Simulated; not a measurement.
## A T-VSe2 monolayer in a cell of 3 units: does it distort?

Does a charge-density wave form in a T-VSe2 monolayer in a cell of 3 units, and how would photoemission show it?

Calculated with an electronic-structure code; DFT, PBEsol, plane-wave PAW, default files, scalar-relativistic.

Report form: the programs' logs are mostly left out.

## (1) The starting structure

The cell holds 3 atoms: 2 Se and 1 V. Cell: a = 3.355 Å, b = 3.355 Å, c = 18.067 Å, α = 90.0°, β = 90.0°, γ = 120.0°. It derives from VSe2. How the cell was made: sheets cut from a layered crystal; 1 sheet. Regions: L1, 1 atom (1 Se); L2, 1 atom (1 V); L3, 1 atom (1 Se). Vacuum lies along c.

## (2) The plain sheet

The plain sheet, as typed and not relaxed, is the reference.

input.yaml reads:

```yaml
crystal:
  lattice:
    - [3.355, 0.0, 0.0]
    - [-1.6775, 2.90551523, 0.0]
    - [0.0, 0.0, 18.067]
  atoms:
    - { symbol: Se, position: [0.333333333, 0.666666667, 0.584878508] }
    - { symbol: V, position: [0.0, 0.0, 0.5], spin: 2.0 }
    - { symbol: Se, position: [0.666666667, 0.333333333, 0.415121492] }
magnetization:
  spin_polarized: true
kpoints:
  mp_grid: { grid: [18, 18, 1] }
  band_path:
    path:
      - [0.3333333333333, 0.3333333333333, 0.0]
      - [0.0, 0.0, 0.0]
      - [0.5, 0.0, 0.0]
      - [0.3333333333333, 0.3333333333333, 0.0]
    npoints: 20
scf:
  occupations: { method: fermi_dirac, width: 0.02 }
  n_extra_bands: 8
hamiltonian:
  xc: pbesol
  pseudopotentials: { kind: paw }
output:
  forces: true
  write_potential: true
  volumetric_format: []
  dos:
    projected: true
    de: 0.05
    e_range: [-30, 12]
    method: { smearing: { sigma: 0.08, scheme: gaussian } }
  fatbands: true
```

Launch:

```bash
$ dft run input.yaml --threads 4 --pin off --max-ram 14336MiB --backend cpu --events-out ev --progress --plain --runs-dir out
```

It took 14 s on 4 threads of Arm Neoverse V1, shared host; peak memory 0.71 GiB; 54 s of CPU time.

This step gave:

| Item | Value |
| --- | --- |
| free energy | -13735.7747 eV |
| energy at zero smearing | -13735.7736 eV |
| smearing term TS | 0.002370 eV |
| Fermi energy | 0.2577 eV |
| magnetization | 0.5308 μB |
| absolute magnetization | 0.7095 μB |
| site moments | -0.02911, 0.5109, -0.02911 μB |
| symmetry operations | 12 |
| zero of energy | Fermi level |
| share of occupied states in no projected shell | 0.011 of the occupied states in the window |
| DOS at the Fermi level | 1.482 states/eV/cell |
| work function, upper face | 5.105 eV |
| work function, lower face | 5.105 eV |

The electronic bands at the labelled points (eV, zero at the Fermi level; # counts the bands kept):

```
  point  up #4  up #5  up #6  up #7  down #4  down #5  down #6  down #7
      K  -2.71  -2.71   0.40   0.64    -2.62    -2.62     0.98     1.12
halfway  -2.27  -1.33  -0.18   0.64    -2.11    -1.29     0.34     0.95
      Γ  -0.39  -0.39  -0.12   0.82     0.14     0.14     0.41     0.78
halfway  -1.40  -1.16  -0.57   0.80    -1.39    -0.95    -0.09     1.26
      M  -2.27  -1.06  -0.89   0.48    -2.25    -1.07    -0.45     1.02
halfway  -2.61  -2.38   0.00   0.61    -2.53    -2.33     0.41     1.12
      K  -2.71  -2.71   0.40   0.64    -2.62    -2.62     0.98     1.12
```

From the Fermi level. Table of planar mean, electrostatic potential by z:

```
z (Å)  planar mean, electrostatic potential (eV)
  0.0                                       5.11
  0.5                                       5.11
  1.0                                       5.11
  1.5                                       5.11
  2.0                                       5.11
  2.5                                       5.11
  3.0                                       5.11
  3.5                                       5.10
  4.0                                       5.10
  4.5                                       5.10
  5.0                                       5.08
  5.5                                       4.98
  6.0                                       4.52
  6.5                                       2.43
  7.0                                      -3.01
  7.5                                      -4.59
  8.0                                      -5.32
  8.5                                      -6.85
  9.0                                      -8.56
  9.5                                      -7.19
 10.0                                      -5.42
 10.5                                      -4.69
 11.0                                      -3.42
 11.5                                       1.68
 12.0                                       4.41
 12.5                                       4.95
 13.0                                       5.07
 13.5                                       5.10
 14.0                                       5.10
 14.5                                       5.10
 15.0                                       5.11
 15.5                                       5.11
 16.0                                       5.11
 16.5                                       5.11
 17.0                                       5.11
 17.5                                       5.11
```

The spectra weight each projected shell by its atomic cross section (Dirac–Hartree–Slater) and angular factor, for linear light with the analyser at 0° from the polarisation. Broadening, on top of any smearing of the DOS itself: a Gaussian of 0.45 eV and a Lorentzian of 0.1 eV plus 0.03 times the binding energy (full widths), Fermi edge at 77 K. Each atom is damped by exp[−depth/(λ cos θ)], θ = 60° from the normal, λ from the universal curve. Curves are cut 10 eV under the photon energy, above any shell that the free atom's threshold puts out of reach, or at the lower edge of the window: 11.2 eV at 21.2 eV, 16.1 eV at 150 eV, 16.1 eV at 1486.7 eV and 16.1 eV at 5950 eV. Dipole terms alone, which is rough above 3 keV; no background, satellites or final-state effects.

Share of each shell in the spectrum's area (%), by photon energy:

```
shell  21.2 eV  150 eV  1486.7 eV  5950 eV
Se 4s      0.0    17.9       41.4     66.2
Se 4p     86.7    14.8       53.9     31.9
 V 4s      0.1     0.7        1.3      1.6
 V 3d     13.1    66.4        3.3      0.2
```

Cross sections used, in Mb an electron:

```
shell  21.2 eV  150 eV  1486.7 eV  5950 eV
Se 4s        -   0.040     0.0011   6.6e-5
Se 4p      2.0   0.021     6.9e-4   1.9e-5
 V 4s    0.075   0.013     2.5e-4   1.2e-5
 V 3d      2.0    0.22     1.4e-4   4.7e-7
```

This run is spin-polarised, with a net moment of 0.53 μB a cell. At the Fermi level the DOS is 1.48 states/eV a cell, and on the broadened curves V 3d holds 77 % of the total there.

## (3) Relaxing the atoms

System of this step: VSe2. The cell holds 9 atoms: 6 Se and 3 V. Its edges and angles: a = 5.811 Å, b = 5.811 Å, c = 18.067 Å, α = 90.0°, β = 90.0°, γ = 120.0°. It derives from VSe2. How the cell was made: rattled sheet; phase: T; cells: 3; start displacement (Å): 0.12. Regions: L1, 3 atoms (3 Se); L2, 3 atoms (3 V); L3, 3 atoms (3 Se). Vacuum lies along c.

Random displacements break the small cell's symmetry, so a distortion can grow if it lowers the energy.

input.yaml reads:

```yaml
crystal:
  lattice:
    - [5.0325, 2.90551523, 0.0]
    - [-5.0325, 2.90551523, 0.0]
    - [0.0, 0.0, 18.067]
  atoms:
    - { symbol: Se, position: [0.00601669, 0.66669548, 0.5833506] }
    - { symbol: Se, position: [0.68500384, 0.00921103, 0.58312488] }
    - { symbol: Se, position: [0.33067515, 0.34184228, 0.57846105] }
    - { symbol: V, position: [-0.03048209, -0.01848639, 0.50546464], spin: 2.0 }
    - { symbol: V, position: [0.66067912, 0.32348198, 0.50539508], spin: 2.0 }
    - { symbol: V, position: [0.36338616, 0.69738204, 0.50320116], spin: 2.0 }
    - { symbol: Se, position: [0.64961776, 0.64703122, 0.42420027] }
    - { symbol: Se, position: [-0.00529303, 0.32934816, 0.41826309] }
    - { symbol: Se, position: [0.34872389, 1.02243283, 0.41357805] }
magnetization:
  spin_polarized: true
kpoints:
  mp_grid: { grid: [6, 6, 1] }
scf:
  occupations: { method: fermi_dirac, width: 0.02 }
  n_extra_bands: 9
hamiltonian:
  xc: pbesol
  pseudopotentials: { kind: paw }
output:
  forces: true
  write_potential: true
  volumetric_format: []
relax:
  f_tol: 0.015
  max_steps: 90
```

Wall time 3.9 min (4 threads); peak memory 2 GiB; 15 min of CPU time.

Step by step:

```
step  energy less that of the first step (eV)  largest force component (eV/Å)
   1                                   0.0000                          2.9101
   2                                  -0.7394                          0.5629
   3                                  -0.8211                          0.0458
   4                                  -0.8221                          0.0028
```

The atoms that moved most (Å):

```
atom      dx      dy      dz  length
 Se7  -0.019   0.115  -0.144   0.186
  V4   0.055   0.150  -0.068   0.174
  V6  -0.003  -0.167  -0.028   0.169
 Se3   0.050  -0.008   0.156   0.164
 Se9   0.029  -0.101   0.048   0.116
 Se2  -0.052  -0.071   0.072   0.114
  V5  -0.025   0.055  -0.067   0.090
 Se1  -0.036  -0.009   0.068   0.077
```

This step gave:

```
free energy               : -41207.3312 eV
energy at zero smearing   : -41207.3284 eV
smearing term TS          : 0.005547 eV
Fermi energy              : 0.2782 eV
magnetization             : 1.928 μB
absolute magnetization    : 2.565 μB
symmetry operations       : 1
work function, upper face : 5.085 eV
work function, lower face : 5.085 eV
```

The relaxation ends 91 meV an atom lower, with a largest force component of 0.0028 eV/Å.

## (4) Effective bands

The supercell folds the bands of 3 small cells together. Projecting each state on the small cell's wave vectors undoes that and gives the initial-state part of what angle-resolved photoemission maps, without matrix elements.

input.yaml reads:

```yaml
crystal:
  lattice:
    - [5.0325, 2.90551523, 0.0]
    - [-5.0325, 2.90551523, 0.0]
    - [0.0, 0.0, 18.067]
  atoms:
    - { symbol: Se, position: [0.0009451436, 0.6687576283, 0.5871168487] }
    - { symbol: Se, position: [0.6676327428, 0.0021508529, 0.5871315589] }
    - { symbol: Se, position: [0.3342399138, 0.3354395074, 0.5870996122] }
    - { symbol: V, position: [0.0008237693, 0.0019795195, 0.5016769027], spin: 2.0 }
    - { symbol: V, position: [0.6675669106, 0.3354205641, 0.5016675234], spin: 2.0 }
    - { symbol: V, position: [0.3343874276, 0.6689166495, 0.5016670566], spin: 2.0 }
    - { symbol: Se, position: [0.6675645808, 0.6687290185, 0.4162122129] }
    - { symbol: Se, position: [0.0009447436, 0.335439341, 0.4162478814] }
    - { symbol: Se, position: [0.3342222581, 1.0021055487, 0.4162192232] }
magnetization:
  spin_polarized: true
kpoints:
  mp_grid: { grid: [12, 12, 1] }
scf:
  occupations: { method: fermi_dirac, width: 0.02 }
  n_extra_bands: 12
hamiltonian:
  xc: pbesol
  pseudopotentials: { kind: paw }
output:
  forces: true
  write_potential: true
  volumetric_format: []
  dos:
    projected: true
    de: 0.05
    e_range: [-30, 12]
    method: { smearing: { sigma: 0.15, scheme: gaussian } }
  eigenstates:
    kpoints:
      - [0.0, 0.0, 0.0]
      - [-0.05, 0.0, 0.0]
      - [-0.1, 0.0, 0.0]
      - [-0.15, 0.0, 0.0]
      - [-0.2, 0.0, 0.0]
      - [-0.25, 0.0, 0.0]
      # [... 39 more points ...]
      - [0.0, -0.1, 0.0]
      - [0.0, -0.05, 0.0]
    e_range: [-4.0, 2.5]
    unfold: { supercell_matrix: [[2, 1, 0], [-1, 1, 0], [0, 0, 1]] }
```

Run time: 8.3 min. Hardware: 4 threads; peak memory 3.9 GiB.

Numbers from this step:

* free energy: -41207.3272 eV
* energy at zero smearing: -41207.3242 eV
* smearing term TS: 0.005985 eV
* Fermi energy: 0.2712 eV
* magnetization: 1.724 μB
* absolute magnetization: 2.298 μB
* DOS at the Fermi level: 4.819 states/eV/cell
* work function, upper face: 5.092 eV
* work function, lower face: 5.092 eV

A(k,E), total, spin up over k along the path and E. Zero: Fermi level.

Values in eV⁻¹, 12 rows by 16 columns, each cell a mean:
```
0.1 0.2 0.2 0.2 0.1 0.2 0.1 0.1 0.2 0.2 0.1 0.1 0.1 0.1 0.1 0.1
0.5 1.0 1.9 2.2 3.0 2.9 3.4 3.0 2.7 3.1 2.9 2.1 2.0 2.0 1.3 0.5
5.4 3.9 2.3 2.0 1.2 1.3 0.8 1.2 1.4 1.1 1.3 2.1 2.1 2.2 3.1 5.2
0.5 1.5 1.9 0.6 0.3 0.4 0.9 0.5 0.2 0.1 0.1 0.2 0.2 0.5 1.9 0.7
0.1 0.1 0.3 1.6 2.0 2.5 5.2 4.0 2.1 1.3 0.2 0.2 0.2 1.6 0.2 0.1
0.0 0.0 0.1 0.2 1.1 2.7 0.5 1.8 2.1 1.3 2.1 2.5 2.6 0.3 0.1 0.0
0.0 0.0 0.1 1.6 1.9 1.7 0.2 0.5 2.4 3.2 2.1 1.7 1.5 0.3 0.0 0.0
0.1 0.1 1.3 0.8 2.3 1.5 1.7 1.9 1.4 0.7 1.6 0.2 0.2 0.9 0.1 0.1
0.2 1.1 0.9 2.3 1.5 0.5 0.9 0.6 1.3 1.1 0.9 2.0 1.9 2.8 0.7 0.2
3.7 1.6 2.2 1.8 1.7 2.1 3.7 2.9 1.6 1.9 1.8 2.1 2.2 1.5 3.3 3.7
1.8 3.7 2.1 0.8 0.5 1.4 0.2 1.0 0.8 0.8 0.1 0.5 1.5 2.6 2.6 1.8
0.9 1.6 1.9 1.1 1.3 0.4 0.0 0.1 1.3 0.8 1.2 1.7 0.8 0.6 1.4 0.9
```
Columns: k along the path (Å⁻¹) from 0 to 2.95; rows upwards: E (eV) from -3.7 to 1.60.

A(k,E), total, spin dn over k along the path and E. Zero: Fermi level.

Ten even steps from '0' (0.0 eV⁻¹) to '9' (7.4 eV⁻¹), each cell a mean:
```
000134310000000001123444443100
444321135410001467873110013774
975443344573137521012344443249
024421100015861000000000000231
000133100001210000000000001200
000001344444654310000000012000
000000000006661133100000020000
000000000023023101331000200000
000000000140003300012444100000
000000000310000131000000000000
000000013110001103422121000000
000000231300000321122222200000
000002204420002423300000100000
000012022122022020120000100000
000130122002420010023000020000
000300441122222253212432332000
014005303325752211234444225310
872043010012022002000122433578
014640010030002100000000024110
134310110200000201100144444431
310330202100000020102300000213
002003102000000021132000000100
```
Columns: k along the path (Å⁻¹) from 0 to 2.95; rows upwards: E (eV) from -3.7 to 1.60.

Peaks of A(k,E) at the labelled points: for each region the eleven nearest the zero at most, each over 6 % of that point's highest, and the highest may be left out; weight and spread sum the levels within three half widths or 0.3 eV, so near peaks share levels. Peaks of the spectral function:

```
point  weight on  E (eV)  A (1/eV)  weight near the peak  rms spread of levels (eV)
    K      total   -3.28     12.49                     2                      0.007
    K      total   -2.72     15.68                     4                      0.048
    K      total   -2.64      15.5                     4                      0.048
    K      total    0.38     7.022                     3                      0.102
    K      total     0.6     13.25                     3                      0.102
    K      total    1.02     9.019                     3                       0.05
    K      total    1.12     14.07                     3                       0.05
    Γ      total   -2.48     13.22                     4                      0.097
    Γ      total    -2.3     13.76                     4                      0.097
    Γ      total   -1.92     12.96                     2                          0
    Γ      total    -0.4     13.03                     3                      0.114
    Γ      total   -0.16     7.258                     3                      0.114
    Γ      total    0.16      13.4                     3                      0.111
    Γ      total     0.4     7.389                     3                      0.111
    Γ      total     0.8     21.82                     4                      0.021
    M      total   -3.12      7.01                     2                      0.073
    M      total   -2.68     7.242                     2                       0.08
    M      total   -2.52      7.52                     4                      0.174
    M      total   -2.26     12.24                     3                      0.117
    M      total   -1.06     13.22                     3                      0.061
    M      total   -0.92     8.001                     3                      0.061
    M      total   -0.46     6.432                     1                      0.001
    M      total    0.46     6.519                     1                      0.001
    M      total    0.92     7.177                     2                      0.068
    M      total    1.04     7.225                     2                      0.068
    M      total    1.54     6.496                     1                          0
```

The DOS has structure finer than the step of the table below, so its rows give means over 1 eV, whole bins alone (the curve runs from -16.3 to 2.42 eV). Peaks (eV: height): total -12.6: 14.6, -4.7: 12.4, -2.4: 13.4, 0.9: 14.6; Se 4p -4.7: 10.0, -3.3: 6.67, -2.3: 8.77, 0.9: 4.26; V 3d -2.5: 4.85, 0.8: 10.1, 2.3: 4.36; Se 4s -12.6: 13.3; V 4s -14.2: 0.556, -5.1: 0.362, 0.8: 0.157, 1.4: 0.131.

* holds the states left over by the projection beside any projected weight of its own. DOS against E, zero at the Fermi level; means over each step; values in states/eV/cell:

```
E (eV)   total   Se 4p     V 3d   Se 4s    V 4s    V 4p*
   -15  0.0317  4.3e-4        0  0.0200  0.0112   1.3e-5
   -14    1.75  0.0562  0.00391    1.22   0.468  0.00493
   -13    7.97   0.203    0.342    7.06   0.324   0.0336
   -12    2.25  0.0272    0.128    2.06  0.0134  0.00827
   -11       0       0        0       0       0        0
   -10       0       0        0       0       0        0
    -9       0       0        0       0       0        0
    -8       0       0        0       0       0        0
    -7       0       0        0       0       0        0
    -6   0.855   0.617    0.132  0.0108  0.0869  0.00814
    -5    6.47    4.99    0.881   0.182   0.297    0.119
    -4    5.80    4.18     1.17   0.168   0.167    0.110
    -3    9.65    6.19     3.07   0.181  0.0682    0.141
    -2    8.91    6.22     2.32   0.163  0.0434    0.161
    -1    4.67    2.91     1.62  0.0395  0.0132   0.0964
     0    5.66    1.08     4.44  0.0282  0.0208   0.0975
     1    11.3    2.80     8.32  0.0270  0.0923   0.0950
```

This run's widths, added to any smearing of the DOS itself: Gaussian 0.35 eV, Lorentzian 0.2 eV plus 0.03 an eV of depth. Table of intensity by binding energy, zero at the Fermi level; values in % of the maximum within 13 eV:

```
binding energy (eV)  21.2 eV  100 eV  1253.6 eV  1486.7 eV  9251.7 eV
                 -1     1.76    2.35       1.44       1.31      0.452
                  0     22.2    47.2       12.7       10.9       2.68
                  1     42.1    43.3       35.0       32.2       9.74
                  2     76.0    61.0       68.8       63.8       20.7
                  3     81.6    76.9       71.1       65.6       21.1
                  4     50.0    35.6       47.7       44.5       15.3
                  5     50.5    28.7       50.6       47.4       16.8
                  6     9.56    6.07       9.65       9.04       3.30
                  7     1.83    1.44       2.22       2.10       1.02
                  8    0.919   0.929       1.55       1.49      0.957
                  9    0.573   0.852       1.63       1.59       1.26
                 10    0.396    1.09       2.40       2.38       2.15
                 11    0.292    2.24       5.40       5.38       5.21
                 12        -    13.5       33.3       33.3       33.3
                 13        -    32.5       84.5       84.5       84.2
                 14        -    8.92       25.8       25.8       25.3
                 15        -    1.97       5.41       5.40       5.27
                 16        -   0.786       2.01       2.01       1.94
```

Maxima picked by a test of local sharpness, so broad peaks and shoulders can be missing; peaks within 0.45 eV of a curve's cut are left out. Valence peaks, by row:

```
photon energy (eV)  binding energy (eV)  height (% of the maximum within 13 eV)  main shell  its share (%)
              21.2                  4.6                                   73.82       Se 4p          87.47
              21.2                 2.45                                     100       Se 4p          72.22
              21.2                 0.35                                   37.79        V 3d          66.36
               100                12.65                                   39.95       Se 4s          77.65
               100                 4.55                                    41.7        V 3d          67.97
               100                  2.5                                     100        V 3d          85.79
               100                  0.3                                   79.55        V 3d          96.84
              1254                12.65                                     100       Se 4s          96.76
              1254                  4.6                                   73.25       Se 4p          89.15
              1254                  2.4                                   85.57       Se 4p          85.77
              1487                12.65                                     100       Se 4s          97.12
              1487                  4.6                                   68.61       Se 4p          89.62
              1487                  2.4                                   78.88       Se 4p           87.6
              9252                12.65                                     100       Se 4s          99.01
              9252                  4.6                                   23.86       Se 4p          80.15
              9252                  2.4                                   24.96       Se 4p           86.1
```

[end of part 1 of 2]

[Logs are printed without paths, hosts, clocks, repeated set-up lines and the standing remarks that a program may print on its own settings, such as how far it seeks lower states.]

[Hosts, paths, dates, database ids (printed as entryN), source tags and the programs' standing remarks are cut or masked in the printed files.]

[Maps of the electrostatic potential energy from the program leave out the sawtooth potential of an applied field or a dipole correction, so their vacuum need not be flat; work functions include it.]
